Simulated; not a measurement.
# Electron–phonon scattering in ScGa3 (Pm-3m)

Aim: how strongly do electrons couple to phonons in ScGa3 (Pm-3m), and what resistivity does that give?

Program: an electronic-structure code. Level of theory: DFT PBEsol, scalar-relativistic, plane waves, PAW; PAW set soft_1. Results are calculated unless marked as measured.

The experiments to compare with:

“Type-I superconductivity in ScGa3 and LuGa3 single crystals” (2012, arxiv:1205.6836) reports for ScGa3, by specific heat, linear fit of Cp/T vs T^2 (Ga-flux-grown single crystal, annealed): Sommerfeld coefficient γ (normal-state electronic specific heat coefficient (H = 240 Oe), per …) 7.03 ± 0.08 mJ/(mol K²).

### 1. The starting structure

Symmetry: Pm-3m, No. 221, cubic system. Conventional cell: a = 4.095 Å, b = 4.095 Å, c = 4.095 Å, α = 90.00°, β = 90.00°, γ = 90.00°. Nearest to Sc lie 12 Ga at 2.90 Å. Ga has 4 Sc at 2.90 Å and 8 Ga at 2.90 Å nearest. Farther neighbours are not listed.

### 2. Relaxation

The structure is brought to rest under this functional.

The input, input.yaml:

```yaml
crystal:
  lattice:
    - [4.095, 0.0, 0.0]
    - [0.0, 4.095, 0.0]
    - [0.0, 0.0, 4.095]
  atoms:
    - { symbol: Sc, position: [0.0, 0.0, 0.0] }
    - { symbol: Ga, position: [0.0, 0.5, 0.5] }
    - { symbol: Ga, position: [0.5, 0.0, 0.5] }
    - { symbol: Ga, position: [0.5, 0.5, 0.0] }
kpoints:
  mp_grid: { grid: [8, 8, 8] }
hamiltonian:
  xc: pbesol
  pseudopotentials: { kind: paw, paw: { folder: soft_1 }, xc_functional: pbe }
scf:
  occupations: { method: gaussian, width: 0.1 }
output:
  forces: true
  stress: true
  eigenvalues: true
relax:
  adjacent_minimum: "off"
  f_tol: 0.005
  max_steps: 80
  cell: { stress_tol: 0.05 }
```

The run is started by

```
$ dft run input.yaml --threads 16 --pin off --max-ram 92160MiB --backend cuda --events-out ev --progress --plain --runs-dir out --max-vram 78GiB
```

Numbers of over 12 decimals in the logs are rounded to 6 here.

What it wrote:

```text
Engine: dft, aarch64-unknown-linux-gnu
Pseudopotentials: kind: paw
Pseudopotential: Sc, paw, valence charge 11, recommended cutoff 420 eV (normal), soft_1/Sc.paw
Pseudopotential: Ga, paw, valence charge 13, recommended cutoff 420 eV (normal), soft_1/Ga.paw
Functional definition: PBEsol
  exchange = pbesol_x
  correlation = pbesol_c
[...]
Crystal: 4 atoms, lattice volume = 68.669 Å³
Basis set: ecut = 420 eV, 1357 PW (Γ), exchange–correlation on 60×60×60 points (8 copies of the dense FFT grid, shifted against one another)
Bands: 30, of which v1, the nominal top of the filled ones, is band 25 counted from 1 (24 counted from 0)
Symmetry: 48 space group operations
Space group: Pm-3m (ITA 221), of the structure as read, at distance tolerance 4.1e-5 Å
k-points: 35 of 512
Non-local potential: Sc, projectors of the file, l = 0: 3, l = 1: 2, l = 2: 3, l = 3: 1
Non-local potential: Ga, projectors of the file, l = 0: 2, l = 1: 2, l = 2: 3, l = 3: 1
PAW form: soft (Blöchl's): semilocal exchange-correlation on the pseudo side does not see the compensation charge
PAW frozen core: Sc, regenerated for the run's functional, and the local potential with it (the file was generated under x = pbe(κ = 0.804, μ = 0.219515), c = pbe(β = 0.066725))
PAW frozen core: Ga, regenerated for the run's functional, and the local potential with it (the file was generated under x = pbe(κ = 0.804, μ = 0.219515), c = pbe(β = 0.066725))
PAW one-centre angular grid: Sc, 590 points (default); XC on 64 Gauss nodes
PAW one-centre angular grid: Ga, 590 points (default); XC on 64 Gauss nodes
Initial density: superposition of atomic densities (chi_scale 0.1, normalization cell, long waves kept (reshape's long-wave potential 0.00 eV rms))
Initial wavefunctions: pseudopotential atomic-orbital guess
[...]
Functional: x = pbesol(κ = 0.804, μ = 0.123457), c = pbesol(β = 0.046)
SCF iter   1: F=—  HF=-13344.072173 eV  |F-HF|=—  |Δ(HF+E_count)|=         —  Δρ=5.13e-2  dr2=4.04e0  ethr=3.10e-3  ⟨swp⟩=5.2  Hψ=3642  notcnv=0
preconditioner: auto → Kerker (q_TF=auto, 2.588 Å⁻¹)  [metal: Δε(μ)=0.040 eV  Ē_g=14.389 eV  σ=0.100 eV  W_gap=0.22  n_scr=18 (ndim 8)  ℏωp=31.0 eV  f_vac=0.000  D(μ)=1.35/eV (n_scr^D=6)]
SCF iter   2: F=—  HF=-13343.321878 eV  |F-HF|=—  |Δ(HF+E_count)|=   7.50e-1  Δρ=2.41e-2  dr2=4.11e-1  ethr=3.10e-3  ⟨swp⟩=2.7  Hψ=2278  notcnv=0
[...]
SCF iter   9: F=-13343.196221 eV  HF=-13343.196221 eV  |F-HF|=7.11e-9  |Δ(HF+E_count)|=   1.52e-7  Δρ=6.45e-6  dr2=2.45e-8  ethr=2.00e-10  ⟨swp⟩=5.2  Hψ=5276  notcnv=0
SCF 1 converged in 9 iterations: F = -13343.196221 eV  dr2 = 2.45e-8
  greatest PAW one-centre occupation: 0.998 electrons in one spin orbital (limit 2), on the Sc atom at site 0 (counted from 0), in its partial waves of l = 0
relax step   1: F+E_penalty+E_count = -13343.19622087 eV  Δ(F+E_penalty+E_count) = +0.000e0 eV  max|allowed force component| = 1.902e-24 eV/Å  Δτ_max = 0.0000 Å  P = -2.417 GPa  Ω = 68.669 Å³  (9 SCF iters, dr2 threshold 1.00e-7 eV, accepted)
[...]
Crystal: 4 atoms, lattice volume = 65.474 Å³
Basis set: ecut = 420 eV, 1309 PW (Γ), exchange–correlation on 60×60×60 points (8 copies of the dense FFT grid, shifted against one another)
[...]
iter 1 solved again at ethr=7.14e-5 eV; its pass at ethr=3.10e-3 eV (dr2=3.57e-2 eV) is discarded
SCF iter   1: F=—  HF=-13343.216163 eV  |F-HF|=—  |Δ(HF+E_count)|=         —  Δρ=4.60e-3  dr2=3.60e-2  ethr=7.14e-5  ⟨swp⟩=1.0  Hψ=4889  notcnv=0
preconditioner: auto → Kerker (q_TF=auto, 2.608 Å⁻¹)  [metal: Δε(μ)=0.047 eV  Ē_g=15.941 eV  σ=0.100 eV  W_gap=0.25  n_scr=18 (ndim 8)  ℏωp=31.8 eV  f_vac=0.000  D(μ)=1.69/eV (n_scr^D=6)]
SCF iter   2: F=—  HF=-13343.209974 eV  |F-HF|=—  |Δ(HF+E_count)|=   6.19e-3  Δρ=1.90e-3  dr2=4.80e-3  ethr=7.14e-5  ⟨swp⟩=2.0  Hψ=1317  notcnv=0
[...]
SCF iter   7: F=-13343.208679 eV  HF=-13343.208679 eV  |F-HF|=1.55e-8  |Δ(HF+E_count)|=   1.01e-7  Δρ=1.17e-5  dr2=6.57e-8  ethr=8.00e-10  ⟨swp⟩=5.0  Hψ=5255  notcnv=0
SCF 2 converged in 7 iterations: F = -13343.208679 eV  dr2 = 6.57e-8
relax step   2: F+E_penalty+E_count = -13343.20867881 eV  Δ(F+E_penalty+E_count) = -1.246e-2 eV  max|allowed force component| = 4.513e-25 eV/Å  Δτ_max = 0.0000 Å  P = +1.374 GPa  Ω = 65.474 Å³  energy of the carried Pulay correction = +6.734e-4 eV  (7 SCF iters, dr2 threshold 4.00e-7 eV, accepted)
[...]
Crystal: 4 atoms, lattice volume = 66.597 Å³
[...]
iter 1 solved again at ethr=9.67e-6 eV; its pass at ethr=3.10e-3 eV (dr2=4.84e-3 eV) is discarded
[...]
SCF iter   6: F=-13343.213002 eV  HF=-13343.213002 eV  |F-HF|=4.15e-8  |Δ(HF+E_count)|=   2.06e-7  Δρ=1.01e-5  dr2=7.86e-8  ethr=8.00e-10  ⟨swp⟩=5.1  Hψ=5258  notcnv=0
SCF 3 converged in 6 iterations: F = -13343.213002 eV  dr2 = 7.86e-8
relax step   3: F+E_penalty+E_count = -13343.21300223 eV  Δ(F+E_penalty+E_count) = -4.323e-3 eV  max|allowed force component| = 8.056e-25 eV/Å  Δτ_max = 0.0000 Å  P = -0.054 GPa  Ω = 66.597 Å³  energy of the carried Pulay correction = +4.330e-4 eV  (6 SCF iters, dr2 threshold 4.00e-7 eV, accepted)
[...]
relax step   4: F+E_penalty+E_count = -13343.21301890 eV  Δ(F+E_penalty+E_count) = -1.666e-5 eV  max|allowed force component| = 1.912e-26 eV/Å  Δτ_max = 0.0000 Å  P = -0.001 GPa  Ω = 66.554 Å³  energy of the carried Pulay correction = +4.422e-4 eV  (5 SCF iters, dr2 threshold 7.31e-9 eV, accepted)
[...]
iter 1 solved again at ethr=1.10e-9 eV; its pass at ethr=3.10e-3 eV (dr2=5.48e-7 eV) is discarded
SCF iter   1: F=—  HF=-13343.212534 eV  |F-HF|=—  |Δ(HF+E_count)|=         —  Δρ=4.22e-5  dr2=4.17e-7  ethr=1.10e-9  ⟨swp⟩=3.1  Hψ=6877  notcnv=0
[...]
SCF iter   2: F=—  HF=-13343.212545 eV  |F-HF|=—  |Δ(HF+E_count)|=   1.12e-5  Δρ=4.65e-5  dr2=6.51e-7  ethr=8.34e-10  ⟨swp⟩=2.0  Hψ=1782  notcnv=0
SCF iter   3: F=—  HF=-13343.212545 eV  |F-HF|=—  |Δ(HF+E_count)|=   4.20e-8  Δρ=1.17e-5  dr2=4.73e-8  ethr=8.34e-10  ⟨swp⟩=2.0  Hψ=1711  notcnv=0
SCF iter   4: F=—  HF=-13343.212545 eV  |F-HF|=—  |Δ(HF+E_count)|=   9.19e-8  Δρ=2.70e-6  dr2=3.72e-9  ethr=9.45e-11  ⟨swp⟩=2.0  Hψ=1786  notcnv=0
SCF iter   5: F=—  HF=-13343.212545 eV  |F-HF|=—  |Δ(HF+E_count)|=   7.97e-9  Δρ=1.14e-6  dr2=5.96e-10  ethr=7.44e-12  ⟨swp⟩=2.0  Hψ=1797  notcnv=0
SCF iter   6: F=-13343.212545 eV  HF=-13343.212545 eV  |F-HF|=1.82e-11  |Δ(HF+E_count)|=  4.40e-10  Δρ=2.07e-7  dr2=3.24e-11  ethr=1.00e-12  ⟨swp⟩=2.1  Hψ=3995  notcnv=0
SCF 5 converged in 6 iterations: F = -13343.212545 eV  dr2 = 3.24e-11
relax step   5: F+E_penalty+E_count = -13343.21254491 eV  Δ(F+E_penalty+E_count) = +4.740e-4 eV  max|allowed force component| = 2.261e-29 eV/Å  Δτ_max = 0.0000 Å  P = +0.003 GPa  Ω = 66.554 Å³  stress off target by 2.70e-3 GPa  SCF on the basis re-selected at this cell (its energy is not comparable with the rows above)  (6 SCF iters)
basis re-selected at this cell: Δ(F+E_penalty+E_count) = +4.740e-4 eV, ΔP = +0.004 GPa vs the last step (what re-selecting the basis moved, of the pressure what is left beyond the Pulay correction that the steps carried, after the strain that the cell walked since its last selection, with what the two solves' SCF thresholds leave and, on support functions, any second-order correction that the steps lacked; it is no m [...]
SCF converged after 6 iterations
Free energy (F): -13343.212545 eV
Harris-Foulkes:  -13343.212545 eV  (|F-HF|=1.82e-11)
Internal energy: -13343.206046 eV  (E = F + TS)
E sigma→0 (E₀):  -13343.209295 eV
Entropy (-TS):   -0.006499 eV (-1.625 meV/atom)
Fermi energy:    12.190962 eV
--- Per-component energies (eV) ---
  E_band       = -154.358845
  E_kinetic    = 548.782599
  E_local      = -4212.800936  (includes V_loc(G=0)·N_el)
  E_nonlocal   = -139.547563
  E_hartree    = 2652.510415
  E_xc         = -278.276484
  E_vxc        = -279.163926  (∫ρ·V_xc dr)
  E_paw        = -6813.561926  (= ΣΔE_a)
  E_vpaw       = -1376.649818  (= ΣTr[D̂ρ^β])
  E_aug_tail   = -0.000473  (compensation charges beyond the density's cutoff)
  E_ewald      = -5103.029639
  E_core_change = 2.717963  (= ΣΔE_core)
  E_smearing   = -0.006499  (= −TS)
  E_closure    = 0.000000  (closes the sum)
  Σ components = -13343.212545   (vs F -13343.212545, Δ=0.00e0)
--- Forces (eV/Å), atoms counted from 1 ---
  atom   1  Sc    -0.00000000     0.00000000    -0.00000000
  atom   2  Ga    -0.00000000    -0.00000000    -0.00000000
  atom   3  Ga     0.00000000    -0.00000000    -0.00000000
  atom   4  Ga     0.00000000    -0.00000000     0.00000000
  max |Σ_I F_I| component: 6.69e-29 eV/Å
--- Stress (GPa, compression-positive) ---
        0.002698       0.000000      -0.000000
        0.000000       0.002698      -0.000000
       -0.000000      -0.000000       0.002698
  P = ⅓ Tr σ = 0.0027 GPa (0.027 kbar)
--- Band table (eV; the first three rows and the last of 35) ---
  k-point 0: bands = [... 21 lower, 8.9764, 10.1274, 10.1274, 10.1274, 13.9235, 13.9235, 13.9235, 15.2340, ... 1 higher]
  k-point 1: bands = [... 21 lower, 9.0983, 10.1753, 10.1753, 11.0253, 13.7987, 13.7987, 13.9388, 14.8465, ... 1 higher]
  k-point 2: bands = [... 21 lower, 9.4661, 10.2851, 10.2851, 12.0909, 13.4067, 13.6185, 13.6185, 13.9765, ... 1 higher]
  k-point 34: bands = [... 21 lower, 6.4440, 7.4686, 9.0130, 9.0130, 9.0130, 14.5788, 14.7524, 14.7524, ... 1 higher]
--- Relaxed structure (4 steps of the walk, 4 accepted, 1 SCFs on fresh bases) ---
  F+E_penalty+E_count = -13343.21254491 eV   max|allowed force component| = 2.261e-29 eV/Å   (the final SCF, on the basis selected at the relaxed cell)
  cell:  # Å, volume = 66.5537 Å³
    - [4.052509, 0, 0]
    - [0, 4.052509, 0.0]
    - [0.0, 0.0, 4.052509]
  atoms:
    - { symbol: Sc, position: [0, 0, 0] }
    - { symbol: Ga, position: [0, 0.5, 0.5] }
    - { symbol: Ga, position: [0.5, 0, 0.5] }
    - { symbol: Ga, position: [0.5, 0.5, 0] }
```

The job ended after 3 s (1 × NVIDIA GB200 with 16 threads of Arm Neoverse V2, shared host; peak memory 1.1 GiB).

Step by step:

```csv
step,energy less that of the first step (eV),largest force component (eV/Å),pressure (GPa),volume (Å³)
1,0.0000,0.0000,-2.42,68.67
2,-0.0125,0.0000,1.37,65.47
3,-0.0168,0.0000,-0.05,66.60
4,-0.0168,0.0000,0.00,66.55
5*,-0.0163,0.0000,0.00,66.55
```

Relaxation steps marked * repeat the geometry before them on a plane-wave basis chosen anew for their cell, so energy and pressure can jump there.

Forces are held to the 48 operations that the run works with; a distortion that breaks them can't arise in this run.

```csv
"conventional cell, symmetrised",before,after,change
a (Å),4.095,4.053,-1.0 %
b (Å),4.095,4.053,-1.0 %
c (Å),4.095,4.053,-1.0 %
volume (Å³/atom),17.17,16.64,-3.1 %
```

The relaxed structure:

```cif
data_structure
_symmetry_space_group_name_H-M 'P 1'
_symmetry_Int_Tables_number 1
_cell_length_a 4.0525
_cell_length_b 4.0525
_cell_length_c 4.0525
_cell_angle_alpha 90.000
_cell_angle_beta 90.000
_cell_angle_gamma 90.000
_cell_volume 66.55
loop_
_atom_site_label
_atom_site_type_symbol
_atom_site_fract_x
_atom_site_fract_y
_atom_site_fract_z
_atom_site_occupancy
Sc1 Sc 0.00000 0.00000 0.00000 1
Ga2 Ga 0.00000 0.50000 0.50000 1
Ga3 Ga 0.50000 0.00000 0.50000 1
Ga4 Ga 0.50000 0.50000 0.00000 1
```

This step gave:

```yaml
pressure: 0.002698 GPa
volume_per_atom: 16.64 Å³/atom
metallic_on_mesh: yes
gap_on_the_k_mesh: 0 eV
```

The largest force is now zero by symmetry and the largest stress component 0.0027 GPa, small enough for phonons.

### 3. Coupling and resistivity: q 2×2×2, k 6×6×6, scattering 8×8×8

Phonons, couplings and the Boltzmann equation in one run.

The input, input.yaml:

```yaml
crystal:
  lattice:
    - [4.0525089626, 0.0, 0.0]
    - [0.0, 4.0525089626, 0.0]
    - [0.0, 0.0, 4.0525089626]
  atoms:
    - { symbol: Sc, position: [0.0, 0.0, 0.0] }
    - { symbol: Ga, position: [0.0, 0.5, 0.5] }
    - { symbol: Ga, position: [0.5, 0.0, 0.5] }
    - { symbol: Ga, position: [0.5, 0.5, 0.0] }
kpoints:
  mp_grid: { grid: [6, 6, 6] }
hamiltonian:
  xc: pbesol
  pseudopotentials: { kind: paw, paw: { folder: soft_1 }, xc_functional: pbe }
scf:
  occupations: { method: methfessel_paxton, width: 0.2 }
output:
  eigenvalues: true
phonons:
  method: dfpt
  qmesh: [2, 2, 2]
  temperatures: { t_max: 1000, t_step: 50 }
  qpath:
    path:
      - [[0.0, 0.0, 0.0], [0.0, 0.5, 0.0], [0.5, 0.5, 0.0], [0.0, 0.0, 0.0], [0.5, 0.5, 0.5], [0.0, 0.5, 0.0]]
      - [[0.5, 0.5, 0.5], [0.5, 0.5, 0.0]]
    npoints: 6
  electrical_resistivity:
    mesh: [8, 8, 8]
    temperatures: [20.0, 50.0, 80.0, 100.0, 150.0, 200.0, 273.0, 300.0, 400.0, 500.0, 600.0, 800.0]
  superconductivity: { mesh: [8, 8, 8] }
```

What it wrote:

```text
[...]
Crystal: 4 atoms, lattice volume = 66.554 Å³
Basis set: ecut = 420 eV, 1309 PW (Γ), exchange–correlation on 60×60×60 points (8 copies of the dense FFT grid, shifted against one another)
Bands: 30, of which v1, the nominal top of the filled ones, is band 25 counted from 1 (24 counted from 0)
Symmetry: 48 space group operations
k-points: 20 of 216
[...]
SCF iter   1: F=—  HF=-13344.139454 eV  |F-HF|=—  |Δ(HF+E_count)|=         —  Δρ=5.22e-2  dr2=4.02e0  ethr=3.10e-3  ⟨swp⟩=5.0  Hψ=2104  notcnv=0
[...]
SCF iter   3: F=—  HF=-13343.287609 eV  |F-HF|=—  |Δ(HF+E_count)|=   2.00e-1  S|Δr|=    0.00e0  Δρ=1.18e-2  dr2=2.06e-1  ethr=2.31e-3  ⟨swp⟩=3.0  Hψ=1118  notcnv=0
[...]
SCF iter  10: F=-13343.232984 eV  HF=-13343.232984 eV  |F-HF|=5.46e-12  |Δ(HF+E_count)|=  2.73e-11  S|Δr|=    0.00e0  Δρ=8.00e-8  dr2=5.28e-12  ethr=1.00e-12  ⟨swp⟩=4.0  Hψ=2638  notcnv=0
SCF 1 converged in 10 iterations: F = -13343.232984 eV  dr2 = 5.28e-12
[...]
SCF iter   2: F=-13343.232984 eV  HF=-13343.232984 eV  |F-HF|=1.82e-12  |Δ(HF+E_count)|=   1.29e-9  S|Δr|=    0.00e0  Δρ=4.85e-8  dr2=1.23e-12  ethr=1.00e-12  ⟨swp⟩=4.3  Hψ=2261  notcnv=0
SCF 2 converged in 2 iterations: F = -13343.232984 eV  dr2 = 1.23e-12
phonons: the bands overlap, so this run is a metal and interpolates without the dipole-dipole term. If the crystal is really an insulator or semiconductor, its LO-TO splitting is missing
[...]
NSCF: frozen V_eff on 20 k-points, pencils in batches of 32, up to order 120
[...]
NSCF: frozen V_eff on 20 k-points
[...]
SCF 3 converged in 10 iterations: F = -13343.232984 eV  dr2 = 5.33e-12
[...]
SCF converged after 10 iterations
[...]
Hall coefficient in a weak field at 50 K (a third of the trace): -2.679e-10 m³/C (how far it moves between the two finest meshes is not known); by each state's relaxation time: -2.698e-10 m³/C; by a constant relaxation time: -2.695e-10 m³/C
  mean free path at 80 K (of a tensor a third of its trace): 64.1 nm by what each carries, 54.6 by the Fermi surface alone
[...]
the resistivity times a path that all electrons share, by the Fermi surface of the deck's mesh alone (a third of the trace): 1.022e-15 Ω·m²
  not converged in the mesh (λ; λ_tr; the resistivity at 20 K by 11.20 %; the resistivity at 50 K by 28.41 %; the resistivity at 80 K by 29.32 %; the resistivity at 100 K by 27.82 %; the resistivity at 150 K by 25.99 %; the resistivity at 200 K by 26.46 %; the resistivity at 273 K by 28.63 %; the resistivity at 300 K by 29.53 %; the resistivity at 400 K by 32.60 %; the resistivity at 500 K by 34.77 %; the resistivity [...]
  vibrations of 8 cells: unjudged by the run; compare a larger repeat
  the changes of the potential over all sites missed a rigid shift's by 0.00 % (the site terms' by 0.03 %)
  at the force constants' own smearing the fine mesh and the k-points of their solves give squared frequencies that differ by 26.1 % of the larger at the most, at (0, -0.5, -0.5)
--- Superconductivity: potentials and phonons of a 2×2×2 supercell ---
           mesh         λ    ħω_log (meV)  μ* declared at (meV)
          8×8×8    0.4561          17.062               20.154
          4×4×4    0.3228          16.958               19.499
  λ by the species' shares of the modes' patterns: Sc 0.1242, Ga 0.3320
  with the Fermi level up to 32.6 meV (the hardest mode) off, states and modes as they are: density of states 0.7557 to 1.5472 /eV of one spin and cell, λ 0.4294 to 0.8324
  transition temperature on the deck's mesh (K), isotropic and anisotropic, restricted to the Fermi surface (FSR) and over the full bandwidth (FBW), and the last with the density of states resolved in a narrower window:
        μ*   McMillan   Allen–Dynes      iso. FSR      iso. FBW    aniso. FSR    aniso. FBW  narrow window
      0.08      2.275         2.323         2.119         2.168         2.137         2.177          2.174
      0.10      1.627         1.659         1.468         1.488         1.485         1.499          1.498
      0.12      1.099         1.119         0.963         0.972         0.978         0.983          0.984
      0.13      0.880         0.895         0.760         0.768         0.775         0.779          0.781
      0.14      0.691         0.702         0.589         0.597         0.602         0.608          0.611
      0.16      0.394         0.400         0.331         0.341         0.341         0.350          0.353
      0.20      0.084         0.085    none_found    none_found    none_found    none_found     none_found
  none_found: no transition down to 0.1 K
  isotope coefficients −∂ln Tc/∂ln M under μ* = 0.13, the force constants as they are, of the isotropic transitions restricted to the Fermi surface and over the full bandwidth: Sc 0.024 and 0.030, Ga 0.269 and 0.288
  gaps at the Fermi level over the full bandwidth under μ* = 0.1, 0.375 K: 0.183 to 0.255 meV
[...]
not converged in the mesh (λ, the transition temperature): between neighbouring meshes, the two finest first, λ moves by 29.23 % and the anisotropic transition temperature over the full bandwidth at μ* = 0.13 by (not known); converged means that the two finest part by at most 2.00 % and 5.00 %
  vibrations of 8 cells: unjudged by the run; compare a larger repeat
[...]
```

It took 16 s on 1 × NVIDIA GB200 with 16 threads; peak memory 2.7 GiB.

Reading the cycles: dr2 is the Hartree energy of the density residual (eV), the measure of convergence; HF is the Harris–Foulkes estimate of the energy, which meets the free energy F at convergence.

This step gave:

- zero point energy: 0.1148 eV/cell
- share of imaginary modes in the plain interpolation between solved wavevectors: 0
- highest frequency, solved or plainly interpolated: 255.0 cm⁻¹
- Debye temperature (second moment): 304 K
- resistivity at 300 K: 13.2 μΩ cm
- coupling constant λ: 0.4561
- density of states at the Fermi level: 0.8047 states/eV a spin and cell
- log mean phonon energy ħω_log: 17.06 meV
- transport coupling constant λ_tr: 0.4589, 0.4589, 0.4589 (xx, yy, zz)
- Drude plasma energy: 6.753, 6.753, 6.753 eV (xx, yy, zz)
- resistivity times mean free path: 10.22, 10.22, 10.22 × 10⁻¹⁶ Ω m² (xx, yy, zz)
- second-moment phonon energy ħω₂: 20.15 meV

Resistivity, by row:

```csv
T (K),ρ_xx (μΩ cm),ρ_yy,ρ_zz,"ρ by Ziman's lowest order, mean","ρ by relaxation times, mean",within 2 % of the coarser mesh
20,0.01924,0.01924,0.01924,0.03251,0.02178,no
50,0.564,0.564,0.564,0.7034,0.5701,no
80,1.871,1.871,1.871,2.086,1.868,no
100,2.927,2.927,2.927,3.164,2.92,no
150,5.65,5.65,5.65,5.961,5.644,no
200,8.283,8.283,8.283,8.701,8.281,no
273,11.91,11.91,11.91,12.52,11.92,no
300,13.2,13.2,13.2,13.87,13.2,no
400,17.74,17.74,17.74,18.7,17.75,no
500,22.05,22.05,22.05,23.27,22.06,no
600,26.21,26.21,26.21,27.69,26.21,no
800,34.3,34.3,34.3,36.21,34.28,no
```

The run reports squared frequencies that differ by up to 26 % between the solve mesh and the fine mesh. By its own test the run is not converged in the mesh. λ = 0.456 and 13.2 μΩ cm at 300 K. The run's own test puts 30 % between its two finest meshes on the component of the resistivity at 300 K that moves most, so it is not converged. By the run's own test λ moves by 29 % between its two finest scattering meshes.

[end of part 1 of 2]

[Logs are printed without paths, hosts, clocks, repeated set-up lines and the standing remarks that a program may print on its own settings, such as how far it seeks lower states.]

[Hosts, paths, dates, database ids (printed as entryN), source tags and the programs' standing remarks are cut or masked in the printed files.]
